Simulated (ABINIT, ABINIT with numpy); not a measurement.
# Zero-point renormalisation of the gap of GeI2 by perturbation theory, part 2 of 3

Aim: the zero-point and thermal shift of the gap of GeI2 in non-adiabatic Allen–Heine–Cardona theory.

ABINIT 10.8.3; DFT PBEsol, scalar-relativistic, plane waves, PseudoDojo norm-conserving pseudopotentials.

So far. Step 4 (Linear response on the coarse mesh): The principal values of the ε∞ are 5.66, 9.29 and 9.29. Step 7 (The electron–phonon self-energy, k-mesh 6×6×4, fine …): On the mass shell the zero-point shift moves by +105 meV from the mesh before. The band edge has moved to another point of the mesh, so part of the change comes from another state. The relaxed cell has a = 4.200, c = 6.900 Å (conventional setting).

The database entry behind the starting cell has ideal inner coordinates that were not refined, so it need not match the best structure at ambient conditions.

## Step 8: Self-energy, k-mesh 9×9×6, fine mesh 9×9×6

A denser mesh for the sum, with the potentials interpolated from the coarse one.

eph_q9.abi

```
# electron-phonon self-energy
optdriver 7
eph_task 4
getddb_filepath "merged_DDB"
getdvdb_filepath "merged_DVDB"
getwfk_filepath "nscf9_24o_WFK"
getpot_filepath "gso_POT"
ddb_ngqpt 3 3 2
eph_ngqpt_fine 9 9 6
eph_stern 1
eph_intmeth 1
zcut 0.01 eV
tmesh 0.0 100.0 9
gw_qprange 0
symsigma 1
eph_frohl_ntheta 12
nfreqsp 241
freqspmax 2.4 eV
prtphdos 0
mixprec 1
boxcutmin 1.1
tolwfr 1.0d-14

# basis, mesh and filling
ecut 39.0
ngkpt 9 9 6
nshiftk 1
shiftk 0.0 0.0 0.0
istwfk *1
occopt 1
nband 24
nstep 100
diemac 9.0
prtebands 0
prtgsr 0

# cell and atoms
acell 7.936102995 7.936102995 13.03844569
rprim 
    1.0 0.0 0.0
    -0.5 0.8660254038 0.0
    0.0 0.0 1.0
ntypat 2
znucl 32 53
natom 3
typat 1 2 2
xred 
    0.0 0.0 0.0
    0.3333333333 0.6666666667 0.251234809
    0.6666666667 0.3333333333 0.748765191
pp_dirpath "./pseudo"
pseudos "Ge.upf, I.upf"
```

Run with:

```bash
$ OMP_NUM_THREADS=1 mpirun -n 8 abinit eph_q9.abi > eph_q9.log
```

Numbers of over 12 decimals in the logs are rounded to 6 here.

Output:

```text
- input  file    -> eph_q9.abi
- output file    -> eph_q9.abo
- root for input  files -> eph_q9i
- root for output files -> eph_q9o

 Symmetries : space group P-3 m 1 (#164); Bravais hP (primitive hexag.)
================================================================================
 Values of the parameters that define the memory need of the present run
     intxc =       0    ionmov =       0      iscf =       7    lmnmax =       6
     lnmax =       6     mgfft =      45  mpssoang =       3    mqgrid =    3666
[...]
tmesh      0.00000000E+00  1.00000000E+02  9.00000000E+00
            typat      1  2  2
           xangst      0.0000000000E+00  0.0000000000E+00  0.0000000000E+00
[...]
xcart      0.0000000000E+00  0.0000000000E+00  0.0000000000E+00
[...]
xred      0.0000000000E+00  0.0000000000E+00  0.0000000000E+00
                       3.3333333333E-01  6.6666666667E-01  2.5123480900E-01
                       6.6666666667E-01  3.3333333333E-01  7.4876519100E-01
             zcut      3.67493222E-04 Hartree
            znucl       32.00000   53.00000

================================================================================
```

Wall time 3.2 min (8 MPI ranks of Arm Neoverse V2, shared host); peak memory 0.15 GiB.

Bands 1 to 14 are filled; E_QP and Z are left blank where the level sits near a pole and the linearised equation fails. Self energy, by row:

| T (K) | k1 | k2 | k3 | band | E_KS (eV) | E_QP (eV) | E_QP - E_KS (eV) | Re Sigma(E_KS) (eV) | Im Sigma(E_KS) (eV) | Z | Fan-Migdal (eV) | Debye-Waller (eV) |
| --- | --- | --- | --- | --- | --- | --- | --- | --- | --- | --- | --- | --- |
| 0 | 0.1111 | 0 | 0.3333 | 14 | 1.909 | 1.96 | 0.051 | 0.066 | -0.005 | 0.78 | -0.186 | 0.252 |
| 0 | 0.1111 | 0 | 0.3333 | 15 | 4.107 | 4.055 | -0.053 | -0.06 | -0.004 | 0.884 | -0.198 | 0.139 |
| 300 | 0.1111 | 0 | 0.3333 | 14 | 1.909 | 2.01 | 0.101 | 0.133 | -0.037 | 0.756 | -2.044 | 2.178 |
| 300 | 0.1111 | 0 | 0.3333 | 15 | 4.107 | - | - | -0.133 | -0.028 | - | -1.315 | 1.182 |
| 600 | 0.1111 | 0 | 0.3333 | 14 | 1.909 | 2.05 | 0.141 | 0.219 | -0.076 | 0.643 | -4.115 | 4.334 |
| 600 | 0.1111 | 0 | 0.3333 | 15 | 4.107 | - | - | -0.223 | -0.057 | - | -2.574 | 2.352 |
| 0 | 0 | 0 | 0.5 | 14 | 1.853 | 1.88 | 0.027 | 0.052 | -0.012 | 0.526 | -0.24 | 0.293 |
| 0 | 0 | 0 | 0.5 | 15 | 3.762 | 3.714 | -0.048 | -0.049 | 0 | 0.974 | -0.184 | 0.134 |
| 300 | 0 | 0 | 0.5 | 14 | 1.853 | - | - | 0.118 | -0.068 | - | -2.347 | 2.465 |
| 300 | 0 | 0 | 0.5 | 15 | 3.762 | 3.689 | -0.073 | -0.084 | -0.002 | 0.865 | -1.226 | 1.142 |
| 600 | 0 | 0 | 0.5 | 14 | 1.853 | - | - | 0.199 | -0.143 | - | -4.705 | 4.905 |
| 600 | 0 | 0 | 0.5 | 15 | 3.762 | 3.665 | -0.097 | -0.128 | -0.003 | 0.761 | -2.401 | 2.273 |

Non-adiabatic Allen-Heine-Cardona theory, fixed cell. The shift of the fundamental gap, on the mass shell by temperature:

| temperature (K) | shift of the fundamental gap, on the mass shell (meV) |
| --- | --- |
| 0 | -115 |
| 100 | -136 |
| 200 | -175 |
| 300 | -217 |
| 400 | -261 |
| 500 | -303 |
| 600 | -347 |
| 700 | -391 |
| 800 | -434 |

On the mass shell the zero-point shift moves by +30 meV from the mesh before. The band edge has moved to another point of the mesh, so part of the change comes from another state.

## Step 9: Self-energy, k-mesh 12×12×8, fine mesh 12×12×8

A denser mesh for the sum, with the potentials interpolated from the coarse one.

eph_q12.abi, as its differences from eph_q9.abi of step 8:

```diff
@@ -5,6 +5,6 @@
 getdvdb_filepath "merged_DVDB"
-getwfk_filepath "nscf9_24o_WFK"
+getwfk_filepath "nscf12_24o_WFK"
 getpot_filepath "gso_POT"
 ddb_ngqpt 3 3 2
-eph_ngqpt_fine 9 9 6
+eph_ngqpt_fine 12 12 8
 eph_stern 1
@@ -25,3 +25,3 @@
 ecut 39.0
-ngkpt 9 9 6
+ngkpt 12 12 8
 nshiftk 1
```

Run with:

```bash
$ OMP_NUM_THREADS=1 mpirun -n 8 abinit eph_q12.abi > eph_q12.log
```

Output:

```text
- input  file    -> eph_q12.abi
- output file    -> eph_q12.abo
- root for input  files -> eph_q12i
- root for output files -> eph_q12o

 Symmetries : space group P-3 m 1 (#164); Bravais hP (primitive hexag.)
================================================================================
 Values of the parameters that define the memory need of the present run
     intxc =       0    ionmov =       0      iscf =       7    lmnmax =       6
     lnmax =       6     mgfft =      45  mpssoang =       3    mqgrid =    3666
[...]
tmesh      0.00000000E+00  1.00000000E+02  9.00000000E+00
            typat      1  2  2
           xangst      0.0000000000E+00  0.0000000000E+00  0.0000000000E+00
[...]
xcart      0.0000000000E+00  0.0000000000E+00  0.0000000000E+00
[...]
xred      0.0000000000E+00  0.0000000000E+00  0.0000000000E+00
                       3.3333333333E-01  6.6666666667E-01  2.5123480900E-01
                       6.6666666667E-01  3.3333333333E-01  7.4876519100E-01
             zcut      3.67493222E-04 Hartree
            znucl       32.00000   53.00000

================================================================================
```

The job ended after 7.4 min (8 MPI ranks; peak memory 0.18 GiB).

Bands 1 to 14 are filled; E_QP and Z are left blank where the level sits near a pole and the linearised equation fails. Self energy, by row:

| T (K) | k1 | k2 | k3 | band | E_KS (eV) | E_QP (eV) | E_QP - E_KS (eV) | Re Sigma(E_KS) (eV) | Im Sigma(E_KS) (eV) | Z | Fan-Migdal (eV) | Debye-Waller (eV) |
| --- | --- | --- | --- | --- | --- | --- | --- | --- | --- | --- | --- | --- |
| 0 | 0.1667 | 0 | 0.25 | 14 | 1.926 | 1.97 | 0.044 | 0.053 | -0.003 | 0.831 | -0.186 | 0.239 |
| 0 | 0.1667 | 0 | 0.25 | 15 | 4.158 | - | - | -0.045 | -0.008 | - | -0.18 | 0.135 |
| 300 | 0.1667 | 0 | 0.25 | 14 | 1.926 | 2.002 | 0.076 | 0.133 | -0.022 | 0.57 | -1.984 | 2.117 |
| 300 | 0.1667 | 0 | 0.25 | 15 | 4.158 | - | - | -0.112 | -0.027 | - | -1.272 | 1.16 |
| 600 | 0.1667 | 0 | 0.25 | 14 | 1.926 | - | - | 0.236 | -0.048 | - | -3.978 | 4.214 |
| 600 | 0.1667 | 0 | 0.25 | 15 | 4.158 | - | - | -0.194 | -0.051 | - | -2.502 | 2.309 |
| 0 | 0 | 0 | 0.5 | 14 | 1.853 | 1.873 | 0.021 | 0.03 | -0.032 | 0.689 | -0.263 | 0.293 |
| 0 | 0 | 0 | 0.5 | 15 | 3.762 | 3.723 | -0.039 | -0.041 | 0 | 0.967 | -0.175 | 0.135 |
| 300 | 0 | 0 | 0.5 | 14 | 1.853 | 1.884 | 0.032 | 0.042 | -0.112 | 0.746 | -2.457 | 2.499 |
| 300 | 0 | 0 | 0.5 | 15 | 3.762 | 3.696 | -0.067 | -0.08 | -0.002 | 0.836 | -1.238 | 1.159 |
| 600 | 0 | 0 | 0.5 | 14 | 1.853 | 1.89 | 0.038 | 0.053 | -0.217 | 0.718 | -4.921 | 4.973 |
| 600 | 0 | 0 | 0.5 | 15 | 3.762 | 3.671 | -0.092 | -0.128 | -0.005 | 0.714 | -2.435 | 2.306 |

Non-adiabatic Allen-Heine-Cardona theory, fixed cell. Shift of the fundamental gap, on the mass shell against temperature:

| temperature (K) | shift of the fundamental gap, on the mass shell (meV) |
| --- | --- |
| 0 | -94 |
| 100 | -118 |
| 200 | -164 |
| 300 | -213 |
| 400 | -264 |
| 500 | -314 |
| 600 | -364 |
| 700 | -416 |
| 800 | -467 |

On the mass shell the zero-point shift moves by +21 meV from the mesh before. The band edge has moved to another point of the mesh, so part of the change comes from another state.

## Step 10: Self-energy on 12×12×8, no Fröhlich term, k-mesh 12×12×8, fine mesh 12×12×8

eph_q12-nofrohl.abi, as its differences from eph_q12.abi of step 9:

```diff
@@ -15,3 +15,3 @@
 symsigma 1
-eph_frohl_ntheta 12
+eph_frohl_ntheta 0
 nfreqsp 241
```

Run with:

```bash
$ OMP_NUM_THREADS=1 mpirun -n 8 abinit eph_q12-nofrohl.abi > eph_q12-nofrohl.log
```

Output:

```text
- input  file    -> eph_q12-nofrohl.abi
- output file    -> eph_q12-nofrohl.abo
- root for input  files -> eph_q12-nofrohli
- root for output files -> eph_q12-nofrohlo

 Symmetries : space group P-3 m 1 (#164); Bravais hP (primitive hexag.)
================================================================================
 Values of the parameters that define the memory need of the present run
     intxc =       0    ionmov =       0      iscf =       7    lmnmax =       6
     lnmax =       6     mgfft =      45  mpssoang =       3    mqgrid =    3666
[...]
tmesh      0.00000000E+00  1.00000000E+02  9.00000000E+00
            typat      1  2  2
           xangst      0.0000000000E+00  0.0000000000E+00  0.0000000000E+00
[...]
xcart      0.0000000000E+00  0.0000000000E+00  0.0000000000E+00
[...]
xred      0.0000000000E+00  0.0000000000E+00  0.0000000000E+00
                       3.3333333333E-01  6.6666666667E-01  2.5123480900E-01
                       6.6666666667E-01  3.3333333333E-01  7.4876519100E-01
             zcut      3.67493222E-04 Hartree
            znucl       32.00000   53.00000

================================================================================
```

It took 7.2 min on 8 MPI ranks; peak memory 0.18 GiB.

Numbers from this step:

- zero-point shift, linearised: -31 meV
- zero-point shift on the mass shell: -35 meV
- valence shift: 24 meV, on the mass shell, 0 K
- conduction shift: -11 meV, on the mass shell, 0 K
- gap shift at 300 K: -154 meV

Bands 1 to 14 are filled; E_QP and Z are left blank where the level sits near a pole and the linearised equation fails. Self energy, by row:

| T (K) | k1 | k2 | k3 | band | E_KS (eV) | E_QP (eV) | E_QP - E_KS (eV) | Re Sigma(E_KS) (eV) | Im Sigma(E_KS) (eV) | Z | Fan-Migdal (eV) | Debye-Waller (eV) |
| --- | --- | --- | --- | --- | --- | --- | --- | --- | --- | --- | --- | --- |
| 0 | 0.1667 | 0 | 0.25 | 14 | 1.926 | 1.945 | 0.02 | 0.024 | -0.003 | 0.831 | -0.216 | 0.239 |
| 0 | 0.1667 | 0 | 0.25 | 15 | 4.158 | - | - | -0.015 | -0.008 | - | -0.15 | 0.135 |
| 300 | 0.1667 | 0 | 0.25 | 14 | 1.926 | 1.985 | 0.059 | 0.104 | -0.023 | 0.57 | -2.013 | 2.117 |
| 300 | 0.1667 | 0 | 0.25 | 15 | 4.158 | - | - | -0.083 | -0.027 | - | -1.243 | 1.16 |
| 600 | 0.1667 | 0 | 0.25 | 14 | 1.926 | - | - | 0.207 | -0.048 | - | -4.008 | 4.214 |
| 600 | 0.1667 | 0 | 0.25 | 15 | 4.158 | - | - | -0.164 | -0.051 | - | -2.473 | 2.309 |
| 0 | 0 | 0 | 0.5 | 14 | 1.853 | 1.853 | 0 | 0.001 | -0.032 | 0.689 | -0.293 | 0.293 |
| 0 | 0 | 0 | 0.5 | 15 | 3.762 | 3.752 | -0.011 | -0.011 | 0 | 0.967 | -0.146 | 0.135 |
| 300 | 0 | 0 | 0.5 | 14 | 1.853 | 1.862 | 0.009 | 0.013 | -0.112 | 0.746 | -2.487 | 2.499 |
| 300 | 0 | 0 | 0.5 | 15 | 3.762 | 3.721 | -0.042 | -0.05 | -0.003 | 0.836 | -1.209 | 1.159 |
| 600 | 0 | 0 | 0.5 | 14 | 1.853 | 1.869 | 0.016 | 0.023 | -0.218 | 0.718 | -4.95 | 4.973 |
| 600 | 0 | 0 | 0.5 | 15 | 3.762 | 3.692 | -0.071 | -0.099 | -0.005 | 0.714 | -2.405 | 2.306 |

Non-adiabatic Allen-Heine-Cardona theory, fixed cell. Table of shift of the fundamental gap, on the mass shell by temperature:

| temperature (K) | shift of the fundamental gap, on the mass shell (meV) |
| --- | --- |
| 0 | -35 |
| 100 | -58 |
| 200 | -104 |
| 300 | -154 |
| 400 | -204 |
| 500 | -255 |
| 600 | -306 |
| 700 | -356 |
| 800 | -408 |

This run: without the analytic Froehlich term at the zone centre.

The two runs compared:

| quantity | this run | reference run on the same mesh | difference |
| --- | --- | --- | --- |
| zero-point shift on the mass shell (meV) | -35 | -94 | 59 |
| valence shift (meV, on the mass shell, 0 K) | 24 | 53 | -29 |
| conduction shift (meV, on the mass shell, 0 K) | -11 | -41 | 30 |
| gap shift at 300 K (meV) | -154 | -213 | 59 |

One result that differs is the conduction shift, -11 meV, on the mass shell, 0 K against -41 meV, on the mass shell, 0 K.

## Step 11: Bands for the sum, k-mesh 18×18×12

The geometry of step 5 again, with the k-mesh changed.

nscf18_24.abi

```
# bands on the mesh of the sum
iscf -2
getden_filepath "gso_DEN"
tolwfr 1.0d-16
nbdbuf 4
prtwf 1

# basis, mesh and filling
ecut 39.0
ngkpt 18 18 12
nshiftk 1
shiftk 0.0 0.0 0.0
istwfk *1
occopt 1
nband 28
nstep 100
diemac 9.0
prtebands 0
prtgsr 0

# cell and atoms
acell 7.936102995 7.936102995 13.03844569
rprim 
    1.0 0.0 0.0
    -0.5 0.8660254038 0.0
    0.0 0.0 1.0
ntypat 2
znucl 32 53
natom 3
typat 1 2 2
xred 
    0.0 0.0 0.0
    0.3333333333 0.6666666667 0.251234809
    0.6666666667 0.3333333333 0.748765191
pp_dirpath "./pseudo"
pseudos "Ge.upf, I.upf"
```

The mesh is denser.

Run with:

```bash
$ OMP_NUM_THREADS=1 mpirun -n 8 abinit nscf18_24.abi > nscf18_24.log
```

Output:

```text
- input  file    -> nscf18_24.abi
- output file    -> nscf18_24.abo
- root for input  files -> nscf18_24i
- root for output files -> nscf18_24o

 Symmetries : space group P-3 m 1 (#164); Bravais hP (primitive hexag.)
================================================================================
 Values of the parameters that define the memory need of the present run
     intxc =       0    ionmov =       0      iscf =      -2    lmnmax =       6
     lnmax =       6     mgfft =      75  mpssoang =       3    mqgrid =    3666
[...]
[...]
                       outvars : Printing only first  50 k-points.
           xangst      0.0000000000E+00  0.0000000000E+00  0.0000000000E+00
[...]
xcart      0.0000000000E+00  0.0000000000E+00  0.0000000000E+00
[...]
xred      0.0000000000E+00  0.0000000000E+00  0.0000000000E+00
                       3.3333333333E-01  6.6666666667E-01  2.5123480900E-01
                       6.6666666667E-01  3.3333333333E-01  7.4876519100E-01
            znucl       32.00000   53.00000

================================================================================
```

Wall time 4.9 min (8 MPI ranks); peak memory 0.27 GiB; 39 min of CPU time.

This step gave:

* gap on the mesh of this run: 1.837 eV

Against step 5 (now k-mesh 18×18×12), the gap on the mesh of this run goes from 1.91 eV to 1.84 eV.

## Step 12: Convergence with the mesh

This step: DFT PBEsol, scalar-relativistic, plane waves, PseudoDojo norm-conserving pseudopotentials (ABINIT with numpy post-processing).

Hardware: a CPU of Arm Neoverse V2, shared host.

Fundamental gap on each mesh; potentials interpolated from the coarse mesh. Series, by row:

| mesh of the sum | Kohn-Sham gap (eV) | zero-point shift, linearised quasiparticle equation (meV) | zero-point shift on the mass shell (meV) | the same without the Froehlich term at the zone centre (meV) | shift at 300 K on the mass shell (meV) | CPU time with the phonons (s) |
| --- | --- | --- | --- | --- | --- | --- |
| 3x3x2 | 1.909 | -229 | -250 | -21 | -294 | 14622 |
| 6x6x4 | 1.836 | -141 | -145 | -27 | -221 | 15203 |
| 9x9x6 | 1.853 | -99 | -115 | -36 | -217 | 16432 |
| 12x12x8 | 1.836 | -83 | -94 | -35 | -213 | 18916 |

## Step 13: Self-energy on 3×3×2, broadening 100 meV, zcut 0.1 eV

This step: DFT PBEsol, scalar-relativistic, plane waves, PseudoDojo norm-conserving pseudopotentials (ABINIT 10.8.3).

eph_q3-zcut100.abi, as its differences from eph_q12-nofrohl.abi of step 10:

```diff
@@ -5,9 +5,9 @@
 getdvdb_filepath "merged_DVDB"
-getwfk_filepath "nscf12_24o_WFK"
+getwfk_filepath "nscf3_24o_WFK"
 getpot_filepath "gso_POT"
 ddb_ngqpt 3 3 2
-eph_ngqpt_fine 12 12 8
+eph_ngqpt_fine 3 3 2
 eph_stern 1
 eph_intmeth 1
-zcut 0.01 eV
+zcut 0.1 eV
 tmesh 0.0 100.0 9
@@ -15,3 +15,3 @@
 symsigma 1
-eph_frohl_ntheta 0
+eph_frohl_ntheta 12
 nfreqsp 241
@@ -25,3 +25,3 @@
 ecut 39.0
-ngkpt 12 12 8
+ngkpt 3 3 2
 nshiftk 1
```

Run with:

```bash
$ OMP_NUM_THREADS=1 mpirun -n 8 abinit eph_q3-zcut100.abi > eph_q3-zcut100.log
```

Output:

```text
- input  file    -> eph_q3-zcut100.abi
- output file    -> eph_q3-zcut100.abo
- root for input  files -> eph_q3-zcut100i
- root for output files -> eph_q3-zcut100o

 Symmetries : space group P-3 m 1 (#164); Bravais hP (primitive hexag.)
================================================================================
 Values of the parameters that define the memory need of the present run
     intxc =       0    ionmov =       0      iscf =       7    lmnmax =       6
     lnmax =       6     mgfft =      45  mpssoang =       3    mqgrid =    3666
[...]
tmesh      0.00000000E+00  1.00000000E+02  9.00000000E+00
            typat      1  2  2
           xangst      0.0000000000E+00  0.0000000000E+00  0.0000000000E+00
[...]
xcart      0.0000000000E+00  0.0000000000E+00  0.0000000000E+00
[...]
xred      0.0000000000E+00  0.0000000000E+00  0.0000000000E+00
                       3.3333333333E-01  6.6666666667E-01  2.5123480900E-01
                       6.6666666667E-01  3.3333333333E-01  7.4876519100E-01
             zcut      3.67493222E-03 Hartree
            znucl       32.00000   53.00000

================================================================================
```

Elapsed: 6 s, on 8 MPI ranks; peak memory 0.1 GiB.

Numbers from this step:

```yaml
kohn_sham_gap: 1.909 eV
zero_point_shift_linearised: -246 meV
zero_point_shift_on_the_mass_shell: -248 meV
vbm_k: 0, 0, 0.5
valence_shift: 126 meV, on the mass shell, 0 K
conduction_shift: -122 meV, on the mass shell, 0 K
z_of_the_valence_top: 0.99
z_of_the_conduction_bottom: 0.989
gap_shift_at_300_k: -284 meV
```

Bands 1 to 14 are filled. Self energy, by row:

| T (K) | k1 | k2 | k3 | band | E_KS (eV) | E_QP (eV) | E_QP - E_KS (eV) | Re Sigma(E_KS) (eV) | Im Sigma(E_KS) (eV) | Z | Fan-Migdal (eV) | Debye-Waller (eV) |
| --- | --- | --- | --- | --- | --- | --- | --- | --- | --- | --- | --- | --- |
| 0 | 0 | 0 | 0.5 | 14 | 1.853 | 1.977 | 0.125 | 0.126 | -0.004 | 0.99 | -0.154 | 0.28 |
| 0 | 0 | 0 | 0.5 | 15 | 3.762 | 3.641 | -0.121 | -0.122 | -0.001 | 0.989 | -0.249 | 0.127 |
| 300 | 0 | 0 | 0.5 | 14 | 1.853 | 1.995 | 0.142 | 0.153 | -0.021 | 0.931 | -2.074 | 2.227 |
| 300 | 0 | 0 | 0.5 | 15 | 3.762 | 3.641 | -0.121 | -0.131 | -0.009 | 0.926 | -1.135 | 1.005 |
| 600 | 0 | 0 | 0.5 | 14 | 1.853 | 2.015 | 0.163 | 0.186 | -0.042 | 0.873 | -4.244 | 4.43 |
| 600 | 0 | 0 | 0.5 | 15 | 3.762 | 3.64 | -0.122 | -0.142 | -0.018 | 0.863 | -2.14 | 1.998 |

Non-adiabatic Allen-Heine-Cardona theory, fixed cell. The shift of the fundamental gap, on the mass shell by temperature:

| temperature (K) | shift of the fundamental gap, on the mass shell (meV) |
| --- | --- |
| 0 | -248 |
| 100 | -256 |
| 200 | -269 |
| 300 | -284 |
| 400 | -298 |
| 500 | -313 |
| 600 | -328 |
| 700 | -344 |
| 800 | -359 |

This run: changed: zcut 0.1 eV.

The two runs compared:

| quantity | this run | reference run on the same mesh | difference |
| --- | --- | --- | --- |
| zero-point shift on the mass shell (meV) | -248 | -250 | 2 |
| valence shift (meV, on the mass shell, 0 K) | 126 | 128 | -2 |
| gap shift at 300 K (meV) | -284 | -294 | 10 |

[end of part 2 of 3]

[Launcher and loader lines and one remark on files are left out of these logs.]

[Logs are printed without paths, hosts, clocks, repeated set-up lines and the standing remarks that a program may print on its own settings, such as how far it seeks lower states.]

[Hosts, paths, dates, database ids (printed as entryN), source tags and the programs' standing remarks are cut or masked in the printed files.]
